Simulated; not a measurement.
# H_i (4-fold void) in YPO4 (I4_1/amd), charge +1, part 2 of 2

Wanted: the geometry of H_i (4-fold void) at charge +1 in YPO4 (I4_1/amd), and the states that it brings. We take a cell of 96 host atoms with 1 H put in.

Plane-wave PAW DFT, LDA; relaxation and single points of a defect supercell at fixed charge in a uniform background.

So far. Step 2 (Geometry, LDA): Among the atoms that came to bonding distance: O91–H97 1.05 Å (from 1.92).

**3. Single point**

Level of this step: plane-wave PAW DFT, LDA; single point of a charged defect supercell on the structure relaxed with LDA.

This run also reports how far each state near the gap is spread.

Contents of qp1.point/input.yaml:

```yaml
crystal:
  checkpoint: "../qp1.relax_smeared.run"
  host: checkpoint
total_charge: 1
basis:
  ecutwfc: 420
  xc_grid: 2
hamiltonian:
  xc: lda
kpoints:
  mp_grid: { grid: [1, 1, 1] }
scf:
  occupations: { method: fermi_dirac, width: 0.01 }
  max_iter: 100
output:
  forces: true
  eigenvalues: true
  charged_corrections:
    epsilon: [3.21, 3.21, 3.63]
    static_epsilon: [8.66, 8.66, 9.87]
    defect_position: [0.4375, 0.660759, 0.473259]
  eigenstates: { localisation: true }
  populations: true
  band_densities: [{ bands: [v1, v1] }, { bands: [c1, c1] }]
  write_density: true
  write_potential: true
  volumetric_format: npy
checkpoint:
  write: "../qp1.point.run"
  compress: false
  write_wavefunctions: false
  write_every: 100000
```

Launch:

```
$ dft run input.yaml --threads 4 --pin off --max-ram 7536MiB --backend cpu --events-out ev --progress --plain --runs-dir out
```

Numbers of over 12 decimals in the logs are rounded to 6 here.

Log:

```text
[...]
crystal.checkpoint: the structure is that of <dir>, a `relax` run, at its step 13: its result, under lda at a charge of 1 e; 97 atoms read, 0 with a starting moment; no density is read with it (checkpoint.read); crystal.structure_sha256 for this input is
[...]
Crystal: 97 atoms, lattice volume = 1106.502 Å³
Basis set: ecut = 420 eV, 21583 PW (Γ), exchange–correlation on 160×160×160 points (8 copies of the dense FFT grid, shifted against one another)
Bands: 417, of which v1, the nominal top of the filled ones, is band 320 counted from 1 (319 counted from 0)
Symmetry: 1 space group operations
[...]
k-points: 1
[...]
SCF iter   1: F=—  HF=-107247.182452 eV  |F-HF|=—  |Δ(HF+E_count)|=         —  Δρ=1.30e-2  dr2=1.61e0  ethr=1.77e-3  ⟨swp⟩=7.0  Hψ=2011  notcnv=0  defer=20
[...]
SCF iter   9: F=-107246.732345 eV  HF=-107246.732345 eV  |F-HF|=1.78e-9  |Δ(HF+E_count)|=   3.78e-8  Δρ=1.06e-6  dr2=1.07e-8  ethr=1.56e-11  ⟨swp⟩=25.0  Hψ=4247  notcnv=0
SCF 1 converged in 9 iterations: F = -107246.732345 eV  dr2 = 1.07e-8
[...]
SCF converged after 9 iterations
Free energy (F): -107246.732345 eV
[...]
Internal energy: -107246.732345 eV  (E = F + TS)
E sigma→0 (E₀):  -107246.732345 eV
Fermi energy:    9.873851 eV
[...]
--- Forces (eV/Å), atoms counted from 1 ---
  atom   1  Y      0.00034479    -0.00113208    -0.00072820
  atom   2  Y      0.00138011    -0.00211118     0.00050694
  [... 7 atoms left out ...]
  atom  10  O      0.00020944     0.00141637     0.00008185
  [... 15 atoms left out ...]
  atom  26  Y      0.00310013     0.00229124    -0.00178503
  [... 6 atoms left out ...]
  atom  33  O     -0.00114179    -0.00187007    -0.00054771
  [... 6 atoms left out ...]
  atom  40  P      0.00115279     0.00114562     0.00124072
  [... 3 atoms left out ...]
  atom  44  O     -0.00045896     0.00181336     0.00063036
  [... 32 atoms left out ...]
  atom  77  O      0.00036978    -0.00015832     0.00001234
  [... 7 atoms left out ...]
  atom  85  Y      0.00010569     0.00034122     0.00009555
  [... 1 atom left out ...]
  atom  87  P      0.00408046    -0.00268970     0.00374654
  [... 3 atoms left out ...]
  atom  91  O     -0.00156290    -0.00331179    -0.00071696
  [... 5 atoms left out ...]
  atom  97  H      0.00058605     0.00165474     0.00096698
  max |Σ_I F_I| component: 1.39e-5 eV/Å
[...]
F Makov-Payne    = n/a  (the rows are of the electrons' constant alone; dft place-levels tells what screens the charge)
[...]
--- Band table (eV) ---
[...]
--- Löwdin populations: 97 sites ---
  site symbol       q [e]
     0      Y      9.8434
     1      Y      9.8507
  [... 7 atoms left out ...]
     9      O      6.7169
  [... 15 atoms left out ...]
    25      Y      9.8571
  [... 6 atoms left out ...]
    32      O      6.7195
  [... 6 atoms left out ...]
    39      P      2.8574
  [... 3 atoms left out ...]
    43      O      6.7139
  [... 32 atoms left out ...]
    76      O      6.7177
  [... 7 atoms left out ...]
    84      Y      9.8533
  [... 1 atom left out ...]
    86      P      2.8466
  [... 3 atoms left out ...]
    90      O      6.6302
  [... 5 atoms left out ...]
    96      H      0.6153
  spilling = 0.011059 (of n_electrons = 640.000000)
--- Band densities, each state counted as filled ---
  window                                       electrons  max residual (eV)  cut levels
  bands: [v1, v1]                               2.000000             1.3e-9           0
  bands: [c1, c1]                               2.000000             8.7e-5           0
```

The job ended after 9.5 s (4 threads of Intel Xeon 6975P-C (Granite Rapids), shared host; peak memory 1.7 GiB).

States next to the filling edge at the first k-point, on the run's own zero (eigenstates.tsv). The participation number counts the atoms that a state is spread over, of 97; bands count from 0.

| spin | band | energy (eV) | occupation | participation | largest share on | share |
| --- | --- | --- | --- | --- | --- | --- |
| both | 314 | 6.685 | 2.00 | 40.4 | O21 | 0.05 |
| both | 315 | 6.691 | 2.00 | 34.4 | O31 | 0.05 |
| both | 316 | 6.699 | 2.00 | 30.3 | O47 | 0.06 |
| both | 317 | 6.761 | 2.00 | 35.4 | O43 | 0.04 |
| both | 318 | 6.790 | 2.00 | 33.8 | O5 | 0.04 |
| both | 319 | 6.860 | 2.00 | 56.2 | O68 | 0.03 |
| both | 320 | 12.888 | 0.00 | 20.6 | Y38 | 0.16 |
| both | 321 | 12.916 | 0.00 | 21.6 | Y85 | 0.16 |
| both | 322 | 12.935 | 0.00 | 33.2 | Y38 | 0.07 |
| both | 323 | 12.989 | 0.00 | 20.7 | Y26 | 0.16 |
| both | 324 | 13.020 | 0.00 | 68.0 | Y26 | 0.04 |

Under LDA at the zone centre alone, the highest filled state is spread over 56 of 97 atoms, and the lowest empty one, 6.03 eV above it, is spread over 21 of 97 atoms.

Löwdin populations of the atoms near the centre, and their excess over far atoms of the same element, which can also hold differences between inequivalent host sites (the log counts sites from 0):

| atom | distance from the centre (Å) | electrons | excess |
| --- | --- | --- | --- |
| H97 | 0.80 | 0.615 | - |
| O91 | 1.55 | 6.630 | -0.076 |
| O33 | 1.64 | 6.719 | 0.013 |
| O10 | 1.93 | 6.717 | 0.011 |
| O77 | 1.93 | 6.718 | 0.012 |
| Y26 | 2.33 | 9.857 | 0.009 |
| Y85 | 2.37 | 9.853 | 0.005 |
| P40 | 2.78 | 2.857 | 0.013 |

Smooth density of the highest filled band in the ab plane at fractional z = 0.473, through the centre, with atoms of Y and P and O within 0.45 Å of it.

Values in units of 1e-2 Å⁻³, 13 rows by 16 columns, each cell a mean:
```
0.0 0.0 0.0 0.0 0.0 0.0 0.0 0.0 0.0 0.0 0.0 0.0 0.0 0.0 0.0 0.0
0.0 0.0 0.0 0.0 0.1 0.0 0.0 0.0 0.0 0.0 0.0 0.1 0.1 0.0 0.0 0.0
0.0 0.0 0.0 0.0 0.0 0.0 0.2 0.0 0.0 0.0 0.0 0.0 0.0 0.1 0.4 0.1
0.0 0.2 0.2 0.0 0.0 0.1 0.2 0.0 0.1 0.4 0.2 0.0 0.0 0.4 0.4 0.0
0.0 0.0 0.0 0.0 0.0 0.0 0.0 0.0 0.1 0.1 0.0 0.0 0.0 0.0 0.0 0.0
0.0 0.0 0.0 0.0 0.0 0.0 0.0 0.0 0.0 0.0 0.0 0.0 0.0 0.0 0.0 0.0
0.0 0.0 0.0 0.0 0.0 0.0 0.0 0.0 0.0 0.0 0.0 0.0 0.0 0.0 0.0 0.0
0.0 0.0 0.0 0.1 0.1 0.0 0.0 0.0 0.0 0.0 0.0 0.1 0.1 0.0 0.0 0.0
0.0 0.0 0.0 0.1 0.1 0.0 0.2 0.1 0.0 0.0 0.0 0.1 0.1 0.0 0.2 0.1
0.0 0.6 0.5 0.0 0.0 0.7 1.1 0.1 0.0 0.4 0.4 0.0 0.0 1.0 1.4 0.1
0.2 1.1 0.3 0.0 0.0 0.2 0.1 0.0 0.2 1.0 0.3 0.0 0.0 0.3 0.2 0.0
0.0 0.0 0.0 0.1 0.1 0.0 0.0 0.0 0.0 0.0 0.0 0.2 0.1 0.0 0.0 0.0
0.0 0.0 0.0 0.0 0.0 0.0 0.0 0.0 0.0 0.0 0.0 0.1 0.0 0.0 0.0 0.0
```
Columns run along a (11.3 Å), rows up along b (11.3 Å). Atoms in or near the plane, at fractional coordinates: Y at (0.00, 0.00), P at (0.25, 0.25), O at (0.35, 0.74), Y at (0.00, 0.50), P at (0.25, 0.75), Y at (0.50, 0.00), P at (0.75, 0.25), Y at (0.50, 0.49), P at (0.75, 0.75).

Smooth density of the lowest empty band in the ab plane at fractional z = 0.473, through the centre, with atoms of Y and P and O within 0.45 Å of it.

Ten steps, logarithmic in the rise over the least value, from '_' (0.000 Å⁻³) to '@' (0.055 Å⁻³), each cell a mean:
```
--==--::..____________..--==----==++==::..____________..--++==::
..::..____________________..--::..::..________________..::::..__
____________............::::--..____________........____________
..::::......::--====--::........::::........::------..________..
----::......::++****----==::__::----::::..::--++++--__::::..__::
==--::__....::++**====####----======::..__..====--..::++--..::--
==--....==--::++**::++##++--++++==--..______::==--..::::....--==
--::__::--..++##**--..::==****++--..______..==++++::____..::--==
::..______--++**++------====--..__......__..--==--::....::::----
::..______::====--::::::::..::======--::..__..::::....__........
__..::..____......____..--++##%%##****++--..________________..__
::++++--..__________..--**%%@@@@####%%##++::__________..::====::
==++==--::..________::==##@@@@####%%%%**==::__________::==++++::
::::::....__________..==**##++==**##**==::____________::----..__
____________..----::__::====----====--..________________________
..______..::==++**==....::::......__________....::..__________..
......__..--**####++......______....________..::::..__..______..
....______::++**++::________..::::..____....__::::____..____....
..____::--__::----::____....::::::..__::--....----::________....
..____::::__::----::......::::::..____::....==++==--..____......
____________::::::..............__________::--==--::..__________
______________......______________________..::::....____________
____....________________..::----....::..__________________..::..
::--==--..____________..--==++==--++++--..____________..::====--
```
Columns run along a (11.3 Å), rows up along b (11.3 Å). Atoms in or near the plane, at fractional coordinates: Y at (0.00, 0.00), P at (0.25, 0.25), O at (0.35, 0.74), Y at (0.00, 0.50), P at (0.25, 0.75), Y at (0.50, 0.00), P at (0.75, 0.25), Y at (0.50, 0.49), P at (0.75, 0.75).

Valence density in the ab plane at fractional z = 0.473, through the centre, with atoms of Y and P and O within 0.45 Å of it. It is the smooth field of the valence electrons, not physical close to the nuclei.

Ten even steps from '_' (0.0 e/Å³) to '@' (4.3 e/Å³), each cell a mean:
```
##--..____________________::##%%##--______________________--##%%
::________________________::====::________________________::==++
____________________________..______________________________..__
__________________________..____________________________..______
________________......--==--..________________........::--..____
________........__::==%%@@==..__________......____::--==--..____
______::----::__..::==**==..________..::----..__..::::::..______
____..::--::............____________::----::......______________
______....__________________________......______________________
________________________________________________________________
==--..________________________..----..________________________::
%%++::______________________--##%%**::____________________..==##
##--..____________________::**%%%%++..____________________--##%%
::________________________::++**==..______________________::==++
__________________________......__________________________....__
________________________..______________________________..______
________________......::--..__________________......::::::..____
________......____::--==--..____________......____::--==::..____
____..::----..__..::::....__________..::----..__..::::..________
____::----::......__________________::--::::......______________
____......__________________________......______________________
__________________________________..____________________________
==--..______________________..--====..________________________::
%%++::____________________..==##%%**::____________________..==##
```
Columns run along a (11.3 Å), rows up along b (11.3 Å). Atoms in or near the plane, at fractional coordinates: Y at (0.00, 0.00), P at (0.25, 0.25), O at (0.35, 0.74), Y at (0.00, 0.50), P at (0.25, 0.75), Y at (0.50, 0.00), P at (0.75, 0.25), Y at (0.50, 0.49), P at (0.75, 0.75).

From the caveats of place-levels on the LDA run of this state at the zone centre alone, each cut to its opening words:

- charge +1: it parts from the run at its places by a charge that spreads by about 3.3 Å along one vector (1.7 Å or more is wide), by its potential at epsilon [3.21, 3.21, [...]
- charge +1: its only k-point is the zone centre, where a defect's energies can be off by tenths of an eV or more
- charge +1: its displacements don't fall off away from the defect: farther atoms stand 0.021 Å off the host's places

**4. What came out**

```
charge                                                                 : +1
total moment                                                           : none, the run has no spin polarisation
energy gained in the first finished relaxation of this state as set up : 6.26 eV, from the start as set up
largest displacement from the places given at the start                : 0.80 Å
neighbours of H97                                                      : O 1.05, O 1.62, P 2.15, O 2.36, O 2.36, P 2.43 Å
highest filled state at the first k-point                              : spread over 56 of 97 atoms
lowest empty state at the first k-point                                : 6.03 eV above it, spread over 21 of 97 atoms
```

**Reading.** At charge +1 the cell relaxes by 6.26 eV from its start (a figure that depends in part on that start) in its first finished relaxation; after the last one (LDA) atoms stand up to 0.80 Å from the places given at the start; at the first k-point the highest filled state is spread over 56 of 97 atoms and the lowest empty one lies 6.03 eV above it. place-levels (LDA) holds charge +1 at 0 μB. The energy fell by 6.255 eV from the randomly displaced start; against the sites as typed, H97 ends farthest off, by 0.80 Å, once the mean shift is taken out. H97 ends 0.80 Å from where it was put, so the defect's name tells the start alone. Against a neutral run at the same places, place-levels reads the difference in charge as wide (3.31 Å where it is widest against the cell, wide from 1.67 Å); the carrier so read can be that of either run. Keep in mind: sampling at the zone centre alone can move energies of charged and open-shell states by tenths of an eV or more in cells of this size; LDA makes the gap too small and tends to spread out bound carriers.

[Logs are printed without paths, hosts, clocks, repeated set-up lines and the standing remarks that a program may print on its own settings, such as how far it seeks lower states.]

[Hosts, paths, dates, database ids (printed as entryN), source tags and the programs' standing remarks are cut or masked in the printed files.]

[A defect's name tells the site on which it was built; relaxed atoms can leave that site.]

[For some hosts the program warned that the k-mesh of the response run may be too coarse for force constants and the static dielectric constant; such warnings are not shown here.]
